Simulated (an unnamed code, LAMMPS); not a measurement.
**Glassy 46SiO2-16Al2O3-16BaO-16Li2O-5Sc2O3 (mol %) (121 atoms) in motion**

Aim: follow glassy 46SiO2-16Al2O3-16BaO-16Li2O-5Sc2O3 (mol %) (121 atoms) for a short time with forces from DFT, then look at structure and electrons in the last frame.

Main program and level: unnamed code; Kohn-Sham DFT, LDA, PAW (set soft_2), plane waves.

**1. The structure**

The cell holds 121 atoms: 17 Si, 12 Al, 6 Ba, 12 Li, 4 Sc and 70 O. Its edges and angles: a = 11.443 Å, b = 11.443 Å, c = 11.443 Å, α = 90.0°, β = 90.0°, γ = 90.0°. 121 atoms (17 Si, 12 Al, 6 Ba, 12 Li, 4 Sc, 70 O) placed at random at 3.16 g/cm³, melted at 4000 K for 10 ps at fixed volume with the Morse and Coulomb pair potential with partial charges (Pedone, Malavasi, Menziani, Cormack and Segre, J. Phys. Chem. B 110, 11780 (2006)). Quenched from 4000 K to 300 K at 100 K/ps and fixed volume, held 10 ps at zero pressure, then minimised at fixed cell.

Before any run, some limits are plain. The quench rate of 100 K/ps is orders of magnitude faster than experiment, which tends to freeze in extra defects. The starting topology of bonds comes from the classical model. Sampling is at Γ alone, for a cell whose shortest periodic width is 11 Å. Spin–orbit coupling is left out, which matters for the levels of the heavy elements.

**2. Making the structure**

A classical potential makes the cell.

This step: classical MD, Morse and Coulomb pair potential with partial charges (Pedone, Malavasi, Menziani, Cormack and Segre, J. Phys. Chem. B 110, 11780 (2006)) (LAMMPS 22 Jul 2025 - Update 4).

Input file in.lmp:

```
# melt-quench of Si17Al12Ba6Li12Sc4O70
units metal
atom_style charge
boundary p p p
region box block 0 11.6490 0 11.6490 0 11.6490
create_box 6 box
mass 1 28.0850   # Si
mass 2 26.9815   # Al
mass 3 137.3270   # Ba
mass 4 6.9400   # Li
mass 5 44.9559   # Sc
mass 6 15.9990   # O
create_atoms 1 random 17 200049 NULL overlap 1.5 maxtry 2000
create_atoms 2 random 12 200056 NULL overlap 1.5 maxtry 2000
create_atoms 3 random 6 200063 NULL overlap 1.5 maxtry 2000
create_atoms 4 random 12 200070 NULL overlap 1.5 maxtry 2000
create_atoms 5 random 4 200077 NULL overlap 1.5 maxtry 2000
create_atoms 6 random 70 200084 NULL overlap 1.5 maxtry 2000
pair_style hybrid/overlay pedone 5.5 coul/long 8.0
pair_coeff * * coul/long
pair_coeff 1 6 pedone 0.340554 2.006700 2.100000 1   # Si-O
pair_coeff 2 6 pedone 0.361581 1.900442 2.164818 0.9   # Al-O
pair_coeff 3 6 pedone 0.065011 1.547596 3.393410 5   # Ba-O
pair_coeff 4 6 pedone 0.001114 3.429506 2.681360 1   # Li-O
pair_coeff 5 6 pedone 0.000333 3.144445 3.200000 2.6   # Sc-O
pair_coeff 6 6 pedone 0.042395 1.379316 3.618701 22   # O-O
set type 1 charge 2.4
set type 2 charge 1.8
set type 3 charge 1.2
set type 4 charge 0.6
set type 5 charge 1.8
set type 6 charge -1.2
kspace_style pppm 1.0e-4
neigh_modify delay 0 every 1 check yes
# [... 22 lines left out ...]
thermo 1666
fix md all npt temp 300 300 0.2 iso 0 0 2
run 5000 post no
unfix md
thermo 100
min_style cg
minimize 0 1e-3 2000 20000
write_dump all custom glass.dump id type xs ys zs modify sort id
```

Started as:

```bash
> lmp -in in.lmp -log none -nocite
```

Log:

```text
LAMMPS (22 Jul 2025 - Update 4)
Created orthogonal box = (0 0 0) to (11.649 11.649 11.649)
Created 17 atoms
Created 12 atoms
Created 6 atoms
Created 12 atoms
Created 4 atoms
Created 70 atoms
PPPM initialization ...
  G vector (1/distance) = 0.37613258
  grid = 12 12 12
  estimated relative force accuracy = 7.0068951e-05
   Step          Time           Temp          PotEng         Press         Density
         0   0              0             -1.1753463      807404.58      3.1600395
        93   0.186          0             -12.971447     -13666.643      3.1600395
93 steps with 121 atoms
Minimization stats:
  Stopping criterion = energy tolerance
  Energy initial, next-to-last, final =
      -1.1753462799436  -12.9701671851121  -12.9714468132582
  Force two-norm initial, final = 338.66629 2.5563718
  Iterations, force evaluations = 93 122
   Step          Time           Temp          PotEng         Press         Density
         0   0              4000          -12.971447      28257.002      3.1600395
       500   1              1940.152      -12.786059      29047.853      3.1600395
      1000   2              1922.4383     -12.771211      24525.131      3.1600395
1000 steps with 121 atoms
[... 3 lines left out ...]
      2499   4.998          3981.3167     -12.421152      68264.064      3.1600395
      3332   6.664          3134.6088     -12.419429      44089.446      3.1600395
      4165   8.33           4631.5887     -12.424445      96276.561      3.1600395
      4998   9.996          3826.1729     -12.335246      109854.29      3.1600395
      5831   11.662         3438.0211     -12.442064      86514.394      3.1600395
[... 1 line left out ...]
5000 steps with 121 atoms
   Step          Time           Temp          PotEng         Press         Density
[... 12 lines left out ...]
18500 steps with 121 atoms
   Step          Time           Temp          PotEng         Press         Density
[... 3 lines left out ...]
     28322   56.644         326.93215     -13.058277     -60.790798      3.2942903
     29500   59             282.50724     -13.058766      12565.844      3.334185
5000 steps with 121 atoms
   Step          Time           Temp          PotEng         Press         Density
     29500   59             282.50724     -13.058769      12562.971      3.334185
     29524   59.048         282.50724     -13.095903      5369.7422      3.334185
24 steps with 121 atoms
Minimization stats:
  Stopping criterion = linesearch alpha is zero
  Energy initial, next-to-last, final =
     -13.0587690848411  -13.0959033494747  -13.0959033494747
  Force two-norm initial, final = 13.220196 0.17386226
  Iterations, force evaluations = 24 77
```

**3. Dynamics at 300 K**

A Nosé–Hoover thermostat steers the temperature while disturbing the dynamics little. The time step is 1.0 fs.

Input file input.yaml:

```yaml
crystal:
  lattice:
    - [11.44255, 0.0, 0.0]
    - [0.0, 11.44255, 0.0]
    - [0.0, 0.0, 11.44255]
  atoms:
    - { symbol: Si, position: [0.02569, 0.46307, 0.06639] }
    - { symbol: Si, position: [0.81093, 0.73189, 0.96655] }
    - { symbol: Si, position: [0.36018, 0.26592, 0.05162] }
    - { symbol: Si, position: [0.02256, 0.10772, 0.29247] }
    - { symbol: Si, position: [0.38569, 0.54271, 0.02776] }
    - { symbol: Si, position: [0.27066, 0.69877, 0.45746] }
    - { symbol: Si, position: [0.58953, 0.40378, 0.2959] }
    - { symbol: Si, position: [0.76186, 0.40138, 0.49876] }
    - { symbol: Si, position: [0.93305, 0.43812, 0.81805] }
    - { symbol: Si, position: [0.46494, 0.98576, 0.31712] }
    - { symbol: Si, position: [0.23002, 0.94039, 0.57121] }
    - { symbol: Si, position: [0.27683, 0.86094, 0.01391] }
    - { symbol: Si, position: [0.28155, 0.55487, 0.78843] }
    - { symbol: Si, position: [0.36724, 0.17092, 0.47754] }
    - { symbol: Si, position: [0.08649, 0.27329, 0.66753] }
    - { symbol: Si, position: [0.83328, 0.05258, 0.1096] }
    - { symbol: Si, position: [0.82309, 0.82158, 0.23237] }
    - { symbol: Al, position: [0.77875, 0.87598, 0.73403] }
    - { symbol: Al, position: [0.08607, 0.55154, 0.61441] }
    - { symbol: Al, position: [0.21526, 0.2952, 0.2829] }
    - { symbol: Al, position: [0.67566, 0.8379, 0.46398] }
    - { symbol: Al, position: [0.68497, 0.34315, 0.75836] }
    - { symbol: Al, position: [0.63788, 0.50586, 0.92778] }
    - { symbol: Al, position: [0.47355, 0.03514, 0.04349] }
    - { symbol: Al, position: [0.6318, 0.25073, 0.08079] }
    - { symbol: Al, position: [0.57097, 0.07055, 0.80098] }
    - { symbol: Al, position: [0.19862, 0.88456, 0.27749] }
    - { symbol: Al, position: [0.85734, 0.62896, 0.61489] }
    - { symbol: Al, position: [0.34578, 0.52105, 0.28559] }
    - { symbol: Ba, position: [0.53455, 0.7798, 0.79579] }
    - { symbol: Ba, position: [0.9894, 0.55813, 0.33408] }
    - { symbol: Ba, position: [0.85064, 0.14297, 0.83684] }
    [... 83 atom lines left out ...]
    - { symbol: O, position: [0.51261, 0.57539, 0.98187] }
    - { symbol: O, position: [0.28876, 0.5605, 0.92891] }
    - { symbol: O, position: [0.08374, 0.58144, 0.11075] }
    - { symbol: O, position: [0.45325, 0.4198, 0.30153] }
    - { symbol: O, position: [0.1187, 0.01236, 0.27497] }
    - { symbol: O, position: [0.21577, 0.44811, 0.30026] }
kpoints:
  mp_grid: { grid: [1, 1, 1] }
hamiltonian:
  xc: lda
scf:
  occupations: { method: fermi_dirac, width: 0.05 }
output:
  forces: true
md:
  timestep: 1.0
  n_steps: 139
  ensemble: nvt_nose_hoover
  temperature: 300
  initial_velocities: maxwell_boltzmann
  seed: 3257
```

Started as:

```bash
> dft run input.yaml --threads 4 --pin off --max-ram 8192MiB --backend cpu --events-out ev --progress --plain --runs-dir out
```

Log:

```text
Warning: md: disabling space-group detection — thermal motion breaks the input geometry's symmetry, so no spatial operation reduces the k-mesh or symmetrises the density; time reversal is kept, so that k and −k are solved as one point where they differ and the mesh holds both, and exact exchange and, on two spinor components, a DFT+U term hold to it where the run has them: [...]
Engine: dft, aarch64-unknown-linux-gnu
Pseudopotentials: kind: paw
Pseudopotential: Si, paw, valence charge 4, recommended cutoff 420 eV (normal), Si.paw
Pseudopotential: Al, paw, valence charge 3, recommended cutoff 420 eV (normal), Al.paw
Pseudopotential: Ba, paw, valence charge 10, recommended cutoff 420 eV (normal), Ba.paw
Pseudopotential: Li, paw, valence charge 3, recommended cutoff 420 eV (normal), Li.paw
Pseudopotential: Sc, paw, valence charge 11, recommended cutoff 420 eV (normal), Sc.paw
Pseudopotential: O, paw, valence charge 6, recommended cutoff 420 eV (normal), O.paw
[... 3 lines on functional and potentials left out ...]
Crystal: 121 atoms, lattice volume = 1498.195 Å³
Basis set: ecut = 420 eV, 29279 PW (Γ)
Bands: 453, of which v1, the nominal top of the filled ones, is band 332 counted from 1 (331 counted from 0)
Symmetry: 1 space group operations
k-points: 1
[... 18 lines on functional and potentials left out ...]
Initial density: superposition of atomic densities (neutral atoms: chi_scale 0, normalization atom), corrected by the library's trained network
Initial wavefunctions: pseudopotential atomic-orbital guess
Functional: x = slater, c = lda
SCF iter   1: F=—  HF=-100991.014428 eV  |F-HF|=—  |Δ(HF+E_count)|=         —  Δρ=1.40e-2  dr2=2.76e0  ethr=1.77e-3  ⟨swp⟩=6.0  Hψ=2097  notcnv=0  defer=85
preconditioner: auto → Resta (q_TF=auto, 2.382 Å⁻¹)  ε∞=3.8  [insulator: Δε(μ)=2.886 eV  Ē_g=14.067 eV  σ=0.050 eV  W_gap=1.00  n_scr=340 (ndim 8)  ℏωp=23.4 eV  f_vac=0.056  D(μ)=0.00/eV (n_scr^D=0)  ε∞_Penn≈3.8]
SCF iter   2: F=—  HF=-100990.224428 eV  |F-HF|=—  |Δ(HF+E_count)|=   7.90e-1  Δρ=4.32e-3  dr2=1.45e-1  ethr=4.15e-4  ⟨swp⟩=2.0  Hψ=759  notcnv=0  defer=116
SCF iter   3: F=—  HF=-100990.181563 eV  |F-HF|=—  |Δ(HF+E_count)|=   4.29e-2  Δρ=1.86e-3  dr2=4.26e-2  ethr=2.18e-5  ⟨swp⟩=3.0  Hψ=664  notcnv=0  defer=116
SCF iter   4: F=—  HF=-100990.170179 eV  |F-HF|=—  |Δ(HF+E_count)|=   1.14e-2  Δρ=9.17e-4  dr2=1.18e-2  ethr=6.41e-6  ⟨swp⟩=2.0  Hψ=665  notcnv=0  defer=116
SCF iter   5: F=—  HF=-100990.167535 eV  |F-HF|=—  |Δ(HF+E_count)|=   2.64e-3  Δρ=2.19e-4  dr2=9.06e-4  ethr=1.78e-6  ⟨swp⟩=2.0  Hψ=573  notcnv=0  defer=116
SCF iter   6: F=—  HF=-100990.167478 eV  |F-HF|=—  |Δ(HF+E_count)|=   5.74e-5  Δρ=1.34e-4  dr2=2.76e-4  ethr=1.36e-7  ⟨swp⟩=2.0  Hψ=658  notcnv=0  defer=116
SCF iter   7: F=—  HF=-100990.167440 eV  |F-HF|=—  |Δ(HF+E_count)|=   3.75e-5  Δρ=4.01e-5  dr2=2.80e-5  ethr=4.16e-8  ⟨swp⟩=2.0  Hψ=569  notcnv=0  defer=116
SCF iter   8: F=—  HF=-100990.167434 eV  |F-HF|=—  |Δ(HF+E_count)|=   5.80e-6  Δρ=2.23e-5  dr2=7.39e-6  ethr=4.22e-9  ⟨swp⟩=2.0  Hψ=689  notcnv=0  defer=116
SCF iter   9: F=—  HF=-100990.167434 eV  |F-HF|=—  |Δ(HF+E_count)|=   6.14e-7  Δρ=7.16e-6  dr2=8.37e-7  ethr=1.11e-9  ⟨swp⟩=2.0  Hψ=577  notcnv=0  defer=116
SCF iter  10: F=—  HF=-100990.167434 eV  |F-HF|=—  |Δ(HF+E_count)|=   8.96e-8  Δρ=2.71e-6  dr2=1.25e-7  ethr=1.26e-10  ⟨swp⟩=2.0  Hψ=577  notcnv=0  defer=116
SCF iter  11: F=-100990.167434 eV  HF=-100990.167434 eV  |F-HF|=3.27e-8  |Δ(HF+E_count)|=   3.30e-8  Δρ=2.00e-6  dr2=5.44e-8  ethr=1.51e-11  ⟨swp⟩=4.0  Hψ=1122  notcnv=0
SCF 1 converged in 11 iterations: F = -100990.167434 eV  dr2 = 5.44e-8
  greatest PAW one-centre occupation: 1.000 electrons in one spin orbital (limit 2), on the Li atom at site 40 (counted from 0), in its partial waves of l = 0
md step     0: t =     0.00 fs  T =   300.0 K  F+E_penalty+E_count = -100990.16743390 eV  E_kin = 4.653360 eV  conserved = -100985.51407394 eV  (11 SCF iters)
[... from here on, the SCF cycles and remarks between the steps are left out ...]
md step     1: t =     1.00 fs  T =   298.6 K  F+E_penalty+E_count = -100990.14608812 eV  E_kin = 4.632393 eV  conserved = -100985.51369568 eV  (8 SCF iters)
md step     2: t =     2.00 fs  T =   298.2 K  F+E_penalty+E_count = -100990.13890395 eV  E_kin = 4.625670 eV  conserved = -100985.51323928 eV  (8 SCF iters)
md step     3: t =     3.00 fs  T =   299.2 K  F+E_penalty+E_count = -100990.15320884 eV  E_kin = 4.640394 eV  conserved = -100985.51282859 eV  (8 SCF iters)
md step     4: t =     4.00 fs  T =   301.9 K  F+E_penalty+E_count = -100990.19541038 eV  E_kin = 4.682808 eV  conserved = -100985.51262827 eV  (8 SCF iters)
md step     5: t =     5.00 fs  T =   306.6 K  F+E_penalty+E_count = -100990.26846015 eV  E_kin = 4.755696 eV  conserved = -100985.51279472 eV  (4 SCF iters)
md step     6: t =     6.00 fs  T =   313.1 K  F+E_penalty+E_count = -100990.36944176 eV  E_kin = 4.856035 eV  conserved = -100985.51341936 eV  (4 SCF iters)
md step     7: t =     7.00 fs  T =   320.7 K  F+E_penalty+E_count = -100990.48820419 eV  E_kin = 4.973679 eV  conserved = -100985.51447716 eV  (3 SCF iters)
md step     8: t =     8.00 fs  T =   328.3 K  F+E_penalty+E_count = -100990.60784183 eV  E_kin = 5.091859 eV  conserved = -100985.51580295 eV  (4 SCF iters)
md step     9: t =     9.00 fs  T =   334.6 K  F+E_penalty+E_count = -100990.70725476 eV  E_kin = 5.189715 eV  conserved = -100985.51712846 eV  (3 SCF iters)
md step    10: t =    10.00 fs  T =   338.2 K  F+E_penalty+E_count = -100990.76521600 eV  E_kin = 5.246280 eV  conserved = -100985.51817100 eV  (8 SCF iters)
md step    11: t =    11.00 fs  T =   338.1 K  F+E_penalty+E_count = -100990.76482226 eV  E_kin = 5.244869 eV  conserved = -100985.51870080 eV  (4 SCF iters)
md step    12: t =    12.00 fs  T =   333.7 K  F+E_penalty+E_count = -100990.69710124 eV  E_kin = 5.176635 eV  conserved = -100985.51859742 eV  (4 SCF iters)
md step    13: t =    13.00 fs  T =   325.1 K  F+E_penalty+E_count = -100990.56291379 eV  E_kin = 5.042454 eV  conserved = -100985.51787357 eV  (4 SCF iters)
md step    14: t =    14.00 fs  T =   312.9 K  F+E_penalty+E_count = -100990.37287257 eV  E_kin = 4.852857 eV  conserved = -100985.51665150 eV  (4 SCF iters)
md step    15: t =    15.00 fs  T =   298.3 K  F+E_penalty+E_count = -100990.14550342 eV  E_kin = 4.626224 eV  conserved = -100985.51513069 eV  (3 SCF iters)
md step    16: t =    16.00 fs  T =   282.7 K  F+E_penalty+E_count = -100989.90418376 eV  E_kin = 4.385751 eV  conserved = -100985.51354112 eV  (4 SCF iters)
md step    17: t =    17.00 fs  T =   267.9 K  F+E_penalty+E_count = -100989.67351375 eV  E_kin = 4.155859 eV  conserved = -100985.51210662 eV  (3 SCF iters)
md step    18: t =    18.00 fs  T =   255.2 K  F+E_penalty+E_count = -100989.47577167 eV  E_kin = 3.958669 eV  conserved = -100985.51101658 eV  (3 SCF iters)
md step    19: t =    19.00 fs  T =   245.7 K  F+E_penalty+E_count = -100989.32799916 eV  E_kin = 3.811119 eV  conserved = -100985.51039160 eV  (2 SCF iters)
md step    20: t =    20.00 fs  T =   240.0 K  F+E_penalty+E_count = -100989.24010941 eV  E_kin = 3.723102 eV  conserved = -100985.51026412 eV  (8 SCF iters)
md step    21: t =    21.00 fs  T =   238.3 K  F+E_penalty+E_count = -100989.21421959 eV  E_kin = 3.696779 eV  conserved = -100985.51059399 eV  (4 SCF iters)
md step    22: t =    22.00 fs  T =   240.3 K  F+E_penalty+E_count = -100989.24518573 eV  E_kin = 3.727102 eV  conserved = -100985.51128466 eV  (4 SCF iters)
md step    23: t =    23.00 fs  T =   245.2 K  F+E_penalty+E_count = -100989.32212420 eV  E_kin = 3.803324 eV  conserved = -100985.51219953 eV  (4 SCF iters)
[...]
md step   132: t =   132.00 fs  T =   304.3 K  F+E_penalty+E_count = -100990.19963143 eV  E_kin = 4.719349 eV  conserved = -100985.51327977 eV  (4 SCF iters)
md step   133: t =   133.00 fs  T =   302.8 K  F+E_penalty+E_count = -100990.17998175 eV  E_kin = 4.697495 eV  conserved = -100985.51355798 eV  (3 SCF iters)
md step   134: t =   134.00 fs  T =   302.3 K  F+E_penalty+E_count = -100990.17314453 eV  E_kin = 4.688376 eV  conserved = -100985.51387672 eV  (4 SCF iters)
md step   135: t =   135.00 fs  T =   302.2 K  F+E_penalty+E_count = -100990.17419856 eV  E_kin = 4.687166 eV  conserved = -100985.51413732 eV  (4 SCF iters)
md step   136: t =   136.00 fs  T =   302.4 K  F+E_penalty+E_count = -100990.17906948 eV  E_kin = 4.689855 eV  conserved = -100985.51427283 eV  (3 SCF iters)
md step   137: t =   137.00 fs  T =   302.6 K  F+E_penalty+E_count = -100990.18560208 eV  E_kin = 4.694314 eV  conserved = -100985.51425377 eV  (3 SCF iters)
md step   138: t =   138.00 fs  T =   303.1 K  F+E_penalty+E_count = -100990.19402946 eV  E_kin = 4.700763 eV  conserved = -100985.51409122 eV  (4 SCF iters)
md step   139: t =   139.00 fs  T =   303.8 K  F+E_penalty+E_count = -100990.20680082 eV  E_kin = 4.711598 eV  conserved = -100985.51383332 eV  (8 SCF iters)
SCF converged after 8 iterations
Free energy (F): -100990.206801 eV
Harris-Foulkes:  -100990.206801 eV  (|F-HF|=1.72e-8)
Internal energy: -100990.206801 eV  (E = F + TS)
E sigma→0 (E₀):  -100990.206801 eV
Fermi energy:    6.973493 eV
--- Per-component energies (eV) ---
  E_band       = -3270.304895
  E_kinetic    = 15785.728960
  E_local      = -39003.201472  (includes V_loc(G=0)·N_el)
  E_nonlocal   = 4352.205547
  E_hartree    = 14211.357001
  E_xc         = -8090.826818
  E_vxc        = -9267.700136  (∫ρ·V_xc dr)
  E_paw        = -58137.912941  (= ΣΔE_a)
  E_vpaw       = -3560.230807  (= ΣTr[D̂ρ^β])
  E_aug_tail   = 0.179734  (compensation charges beyond the density's cutoff)
  E_ewald      = -30119.538321
  E_core_change = 11.801509  (= ΣΔE_core)
  E_smearing   = -0.000000  (= −TS)
  E_closure    = 0.000000  (closes the sum)
  Σ components = -100990.206801   (vs F -100990.206801, Δ=0.00e0)
--- Forces (eV/Å), atoms counted from 1 ---
  atom   1  Si     2.09705867     1.36618861     1.23957922
  atom   2  Si    -0.35205831     0.30662833     0.59310051
  atom   3  Si     2.28515766     0.92224240    -0.84438792
  atom   4  Si     0.69651159     0.63885500     0.04098942
  atom   5  Si    -0.27191697    -2.63215308     0.32501483
  atom   6  Si     1.51842364    -0.59750330    -0.20950599
  atom   7  Si    -1.26936006    -0.06700092    -1.80392138
  atom   8  Si    -0.05236864    -0.38633183     0.39723999
  atom   9  Si     0.14186655    -0.23094586     1.05182442
  atom  10  Si     0.99919232    -0.29698039    -0.50291429
  atom  11  Si     1.61048211     0.73433296    -0.05052815
  atom  12  Si    -1.04752717     1.60885855    -3.21265162
  atom  13  Si    -1.21829544    -2.67157894    -0.67181026
  atom  14  Si    -1.25141127    -1.63209052     1.17040460
[...]
atom 120  O      0.62222023    -0.57195754    -0.54140106
  atom 121  O      0.00416347     1.65736918    -0.54681813
  max |Σ_I F_I| component: 1.53e-4 eV/Å
--- MD trajectory: 139 steps, t = 0.0 → 139.0 fs ---
  final state: T = 303.8 K   F+E_penalty+E_count = -100990.20680082 eV   E_kin = 4.711598 eV
  conserved energy: peak-to-peak 8.437e-3 eV (6.972e-5 eV/atom) over 139.0 fs
```

Wall time 28 min (4 threads of Arm Neoverse V1, shared host); peak memory 2.3 GiB; 1.8 h of CPU time.

Reading the cycles: dr2 is the Hartree energy of the density residual (eV), the measure of convergence; HF is the Harris–Foulkes estimate of the energy, which meets the free energy F at convergence.

The program notes that it switched symmetry off.

The trajectory, sampled:

```csv
time (fs),T (K),potential (meV/atom),conserved (meV/atom)
0.0,300,0.0,0.00
9.0,335,-4.5,-0.03
19.0,246,6.9,0.03
28.0,282,2.3,-0.01
37.0,296,0.6,0.00
46.0,317,-2.0,-0.01
56.0,300,0.2,0.01
65.0,316,-1.8,-0.01
74.0,296,0.8,-0.01
83.0,290,1.6,0.00
93.0,312,-1.1,0.00
102.0,328,-3.2,-0.01
111.0,304,-0.1,0.01
120.0,330,-3.4,-0.01
130.0,310,-1.0,0.01
139.0,304,-0.3,0.00
```

Mean square displacement from the first frame to the last: Si 0.032 Å², Al 0.037 Å², Ba 0.082 Å², Li 0.34 Å², Sc 0.046 Å², O 0.056 Å².

(Continued in part 2 of 3.)

[Logs are printed without paths, hosts, clocks, repeated set-up lines and the standing remarks that a program may print on its own settings, such as how far it seeks lower states.]

[Hosts, paths, dates, database ids (printed as entryN), source tags and the programs' standing remarks are cut or masked in the printed files.]
